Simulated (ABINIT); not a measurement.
# A GW chain in ABINIT: BaO (Fm-3m), part 3 of 3

Wanted: ground state, empty states, screening and self-energy for BaO (Fm-3m).

ABINIT 10.8.3; LDA and many-body steps on it, plane waves. Known limits of the many-body steps: not at the basis limit; no spin-orbit coupling; coarse k mesh.

So far. Step 4 (Empty states on the mesh, 4×4×4 mesh, 35 bands): On this mesh the gap is 1.801 eV. Step 5 (Screening, 4×4×4 mesh, 31 bands, screening to 87.1 eV): Local fields lower ε∞ by 9 %. On a Γ-centred mesh this coarse the value itself is usually too large, while a short band sum pulls it down.

The database entry behind the starting cell differs from later determinations by our own check (about 0.7 % short), so it need not match the best structure at ambient conditions.

## (6) Self-energy, 4×4×4 mesh, 31 bands, screening to 87.1 eV

The self-energy is evaluated for the states that the input lists, and the levels follow from it, in one-shot runs by the linearised quasiparticle equation.

This step: G0W0 on LDA, plane waves, norm-conserving pseudopotentials.

run.abi

```
acell 3*1.0 Angstrom
rprim 
  -0.000000000000 2.750000000000 2.750000000000
  2.750000000000 -0.000000000000 2.750000000000
  2.750000000000 2.750000000000 -0.000000000000
ntypat 2
znucl 56 8
natom 2
typat 1 2
xred 
  0.000000000000 0.000000000000 0.000000000000
  0.500000000000 0.500000000000 0.500000000000
pp_dirpath "pseudos"
pseudos "Ba.upf, O.upf"
ecut 36
ngkpt 4 4 4
nshiftk 1
shiftk 0 0 0
kptopt 1
chksymbreak 0
istwfk *1
occopt 1
irdwfk 1
optdriver 4
nband 31
gwcalctyp 0
ecutsigx 36
symsigma 1
nkptgw 2
kptgw 
  0.5000000000 0.5000000000 0.0000000000
  0.0000000000 0.0000000000 0.0000000000
bdgw 
  6 10
  6 12
ecuteps 3.2
irdscr 1
ppmodel 1
indata_prefix "in"
outdata_prefix "out"
tmpdata_prefix "tmp"
```

Started as:

```
> OMP_NUM_THREADS=1 mpirun -n 4 abinit run.abi > log
```

Numbers of over 12 decimals in the logs are rounded to 6 here.

What it wrote:

```text
.Version 10.8.3 of ABINIT. v10.8.2 released Aug 2026.

 Symmetries : space group Fm -3 m (#225); Bravais cF (face-center cubic)
[... echo of the input left out ...]
== DATASET  1 ==================================================================
-   mpi_nproc: 4, omp_nthreads: 1 (-1 if OMP is not activated)

--- !DatasetInfo
iteration_state: {dtset: 1, }
dimensions: {natom: 2, nkpt: 8, mband: 31, nsppol: 1, nspinor: 1, nspden: 1, mpw: 2914, }
cutoff_energies: {ecut:  36.0, pawecutdg:  -1.0, }
electrons: {nelect:   1.60000000E+01, charge:   0.00000000E+00, occopt:   1.00000000E+00, tsmear:   1.00000000E-02, }

 SIGMA: Calculation of the GW corrections

 Based on a program developped by R.W. Godby, V. Olevano, G. Onida, and L. Reining.
 Incorporated in ABINIT by V. Olevano, G.-M. Rignanese, and M. Torrent.
.Using double precision arithmetic ; gwpc =  8

[... cell and pseudopotentials left out ...]
--------------------------------------------------------------------------------

 ==== K-mesh for the wavefunctions ====
 Number of points in the irreducible wedge :     8
[... list of points left out ...]
 Together with 48 symmetry operations and time-reversal symmetry
 yields    64 points in the full Brillouin Zone.

 ==== Q-mesh for screening function ====
 Number of points in the irreducible wedge :     8
[... list of points left out ...]
 Together with 48 symmetry operations and time-reversal symmetry
 yields    64 points in the full Brillouin Zone.

 vcoul_init : cutoff-mode = AUXILIARY_FUNCTION
 q-points for optical limit:   1
     1)      0.000010    0.000020    0.000030
 setmesh: FFT mesh size selected  =    40x   40x   40
          total number of points  =        64000

 Number of electrons calculated from density =   16.0000; Expected =   16.0000
 average of density, n =  0.057003
 r_s =    1.6119
 omega_plasma =   23.0305 [eV]

 === KS Band Gaps ===
  >>>> For spin  1
   Minimum direct gap =   1.8012 [eV], located at k-point      :   0.5000  0.5000  0.0000
   Fundamental gap    =   1.8012 [eV], Top of valence bands at :   0.5000  0.5000  0.0000
                                       Bottom of conduction at :   0.5000  0.5000  0.0000
 SIGMA fundamental parameters:
 PLASMON POLE MODEL  1
 number of plane-waves for SigmaX                 2891
 number of plane-waves for SigmaC and W             65
 number of plane-waves for wavefunctions          2891
 number of bands                                    31
 number of independent spin polarizations            1
 number of spinorial components                      1
 number of k-points in IBZ                           8
 number of q-points in IBZ                           8
 number of symmetry operations                      48
 number of k-points in BZ                           64
 number of q-points in BZ                           64
 number of frequencies for dSigma/dE                 9
 frequency step for dSigma/dE [eV]                0.25
 number of omega for Sigma on real axis              0
 max omega for Sigma on real axis  [eV]           0.00
 zcut for avoiding poles [eV]                     0.10

 EPSILON^-1 parameters (SCR file):
 dimension of the eps^-1 matrix on file             65
 dimension of the eps^-1 matrix used                65
 number of plane-waves for wavefunctions          2891
 number of bands                                    31
 number of q-points in IBZ                           8
 number of frequencies                               2
 number of real frequencies                          1
 number of imag frequencies                          1

 matrix elements of self-energy operator (all in [eV])

 Perturbative Calculation

--- !SelfEnergy_ee
iteration_state: {dtset: 1, }
kpoint     : [   0.500,    0.500,    0.000, ]
spin       : 1
KS_gap     :    1.801
QP_gap     :    3.148
Delta_QP_KS:    1.347
data: !SigmaeeData |
     Band     E0 <VxcDFT>   SigX SigC(E0)      Z dSigC/dE  Sig(E)    E-E0       E
        6   5.226 -18.429 -23.463   4.746   0.774  -0.292 -18.652  -0.223   5.004
        7   5.226 -18.429 -23.463   4.746   0.774  -0.292 -18.652  -0.223   5.004
        8   5.446 -18.417 -23.293   4.594   0.779  -0.284 -18.637  -0.220   5.227
        9   7.248  -9.085  -4.483  -3.273   0.848  -0.179  -7.957   1.127   8.375
       10  11.511 -11.877  -6.696  -3.380   0.840  -0.190 -10.363   1.514  13.025

--- !SelfEnergy_ee
iteration_state: {dtset: 1, }
kpoint     : [   0.000,    0.000,    0.000, ]
spin       : 1
KS_gap     :    3.878
QP_gap     :    5.235
Delta_QP_KS:    1.357
data: !SigmaeeData |
     Band     E0 <VxcDFT>   SigX SigC(E0)      Z dSigC/dE  Sig(E)    E-E0       E
        6   4.993 -18.277 -23.455   4.855   0.771  -0.297 -18.527  -0.249   4.744
        7   4.993 -18.277 -23.455   4.855   0.771  -0.297 -18.527  -0.249   4.744
        8   4.993 -18.277 -23.455   4.855   0.771  -0.297 -18.527  -0.249   4.744
        9   8.871  -9.772  -5.063  -3.397   0.845  -0.184  -8.664   1.108   9.978
       10  10.087 -10.115  -4.929  -3.495   0.843  -0.187  -8.689   1.425  11.512
       11  10.087 -10.115  -4.929  -3.495   0.843  -0.187  -8.689   1.425  11.512
       12  10.087 -10.115  -4.929  -3.495   0.843  -0.187  -8.689   1.425  11.512

== END DATASET(S) ==============================================================
================================================================================

 -outvars: echo values of variables after computation  --------
           etotal      0.0000000000E+00
            nband          31
             nkpt           8
          spgroup         225
 [... the other variables as echoed above ...]

 Calculation completed.
```

The job ended after 2.5 s (4 MPI ranks of Arm Neoverse V2, shared host; peak memory 0.15 GiB).

This step gave:

```
G0W0 gap on the points computed              : 3.148 eV
starting gap on the mesh                     : 1.801 eV
k of the valence top                         : 0.5, 0.5, 0
k of the conduction bottom                   : 0.5, 0.5, 0
Z at the valence top                         : 0.779
Z at the conduction bottom                   : 0.848
least direct G0W0 gap on the computed points : 3.148 eV
```

The gap on the mesh goes from 1.80 eV to 3.15 eV, a correction of +1.35 eV.

Limits: finite bands, cutoff and mesh; no spin-orbit coupling; coarse k mesh. v1 is the top filled band, c1 the lowest empty one. The levels before and after the correction (eV, zero at the valence-band top of each column):

|  | conduction bottom | valence top |
| --- | --- | --- |
| Kohn-Sham | 1.80 | 0.00 |
| G0W0 | 3.15 | 0.00 |

|  | level | energy (eV) |
| --- | --- | --- |
| Kohn-Sham | (0.5 0.5 0) v3-v2 | -0.220 |
| Kohn-Sham | (0.5 0.5 0) v1 | 0.000 |
| Kohn-Sham | (0.5 0.5 0) c1 | 1.801 |
| Kohn-Sham | (0.5 0.5 0) c2 | 6.065 |
| G0W0 | (0.5 0.5 0) v3-v2 | -0.223 |
| G0W0 | (0.5 0.5 0) v1 | 0.000 |
| G0W0 | (0.5 0.5 0) c1 | 3.148 |
| G0W0 | (0.5 0.5 0) c2 | 7.798 |

## (7) Where the time went

Times are wall times on 4 MPI ranks of Arm Neoverse V2, shared host, good to a factor of about two.

| step | time | share | memory (GiB) |
| --- | --- | --- | --- |
| ground state | 6.2 s | 26 % | 0.29 |
| bands along the symmetry lines | 7.2 s | 30 % | 0.28 |
| empty states on the mesh | 4.7 s | 20 % | 0.26 |
| screening | 3.4 s | 14 % | 0.44 |
| self-energy | 2.5 s | 10 % | 0.15 |

## (8) Results

| Quantity | Value |
| --- | --- |
| LDA gap | 1.80 eV, direct |
| G0W0 gap on the mesh | 3.15 eV |
| GW settings | 4×4×4 mesh, 31 bands, screening to 87.1 eV, Godby-Needs plasmon pole |
| known limits | not at the basis limit; no spin-orbit coupling; coarse k mesh |

In words: G0W0 moves the gap on the mesh from 1.80 eV to 3.15 eV (+1.35 eV), with Z of 0.78 and 0.85 at the edges. Local fields lower the RPA ε∞ on this mesh from 4.80 to 4.36; a Γ-centred mesh this coarse tends to raise both, most where the direct gap is narrow, while a short band sum lowers them. Only 2 of the mesh's irreducible points were corrected, so a valley elsewhere could overtake. Bands and cutoff are finite, so the gap is not at the basis limit. The miss can reach some tenths of an eV and take either sign; the mesh is an error of its own. In the G0W0 run levels were corrected at 2 k points alone, so a gap called «on the mesh» is the least over those, and an edge elsewhere would be missed. The 4×4×4 mesh is coarse for this cell, which bears on the long-range parts of exchange and screening. The many-body steps are scalar-relativistic: spin-orbit coupling is not in them.

[Paths, hosts, dates, memory and timing lines, banners, echoed tables and standing remarks are left out of the program output.]

[Logs are printed without paths, hosts, clocks, repeated set-up lines and the standing remarks that a program may print on its own settings, such as how far it seeks lower states.]

[Runs of the session that timed out or met a known fault of the program may be left out.]

[Hosts, paths, dates, database ids (printed as entryN), source tags and the programs' standing remarks are cut or masked in the printed files.]

[G0W0 gaps are taken among the corrected bands and points alone; a level outside them can change the order at an edge.]

[Where the unnamed code stands beside ABINIT at settings called matched, ABINIT's density can come from a denser mesh and the files from another edition; pairs whose starting gaps differed by over 0.03 eV were left out, so agreement reads better than it is.]
